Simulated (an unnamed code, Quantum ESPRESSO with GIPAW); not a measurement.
# RbAlF4: which site gives which 19F line?

The values are calculated: DFT, PBEsol, plane-wave PAW (pslibrary 1.0.0 recipes), scalar-relativistic, GIPAW shieldings (Quantum ESPRESSO with GIPAW, a patched development version). To turn shieldings into shifts, lines fitted to measured solids are used. 19F: δ = (90.6 − σ) / 1.258, zero at CFCl3, fitted to 14 measured values, from BaF2, BaLiF3, CdF2, InF3, K3YF6, KF, LiF, MgF2 and NaF and others, with a scatter of 7.1 ppm r.m.s. (CaF2 and ScF3 fall off this line, as semilocal functionals put their cations' empty d or f shells too low, and are left out), on σ without the shape term. Kinds of site that fitted badly were split off after the misses were seen, so the scatter is that of the points kept. Spans are on the shift scale.

```
CELL_PARAMETERS angstrom
3.65860 0.00000 0.00000
0.00000 3.65860 0.00000
0.00000 0.00000 6.30610
ATOMIC_POSITIONS crystal
Rb 0.50000 0.50000 0.50000
Al 0.00000 0.00000 0.00000
F 0.00000 0.00000 0.72300
F 0.00000 0.00000 0.27700
F 0.00000 0.50000 0.00000
F 0.50000 0.00000 0.00000
```

The cell is an entry of the Crystallography Open Database; it need not be the form that is stable at ambient conditions.

The F sites:

| site | atom no. | atoms in cell | site symmetry | surroundings | bonds (Å) |
| --- | --- | --- | --- | --- | --- |
| F(1) | 3 | 2 | 4mm | bound to AlRb4 | 1.75 to 2.94 |
| F(2) | 5 | 2 | mmm | bound to Al2 | 1.829 |

The lines to be assigned:

| line | δ_iso (ppm) | relative area | span (ppm) | skew |
| --- | --- | --- | --- | --- |
| A | -165.4 | 1 | 23.6 | 1.00 |
| B | -177.9 | 1 | 61.9 | 0.80 |

Simulated spectrum: 19F MAS at 60 kHz, 20 T (801.6 MHz), lines broadened by 2 ppm; rigid lattice, with dipolar and J couplings left out. Its lines over 1.5 % of the strongest:

| δ (ppm) | area |
| --- | --- |
| -103.0 | 0.02 |
| -165.4 | 1.00 |
| -177.9 | 0.97 |
| -252.7 | 0.02 |

Q: Assign the lines to the sites.

The calculated assignment is A is F(1) (bound to AlRb4); B is F(2) (bound to Al2). F(1) lies on an axis of order three or more, which demands an axial or isotropic tensor.

Measured cost of this study's runs, whether or not they are used above (PBEsol, RbAlF4, 6 atoms), on shared hosts:

| program | run | k-mesh | cutoff | hardware | runs | wall time |
| --- | --- | --- | --- | --- | --- | --- |
| unnamed code | SCF and fields at the nuclei | 5×5×3 | 420 eV | 4 threads of Arm Neoverse V1 | 2 | 1.4 s each |
| unnamed code | relaxation of atoms | 5×5×3 | 420 eV | 4 threads of Arm Neoverse V1 | 1 | 2.1 s |

Each time is that of one step. Some steps read the files of earlier runs, which need not all be listed here.

[Banner, clock, file and message-heading lines were taken out of the pw.x and gipaw.x logs.]

[Logs are printed without paths, hosts, clocks, repeated set-up lines and the standing remarks that a program may print on its own settings, such as how far it seeks lower states.]

[Hosts, paths, dates, database ids (printed as entryN), source tags and the programs' standing remarks are cut or masked in the printed files.]

[This study's Quantum ESPRESSO runs used a patched development version (8.0dev).]
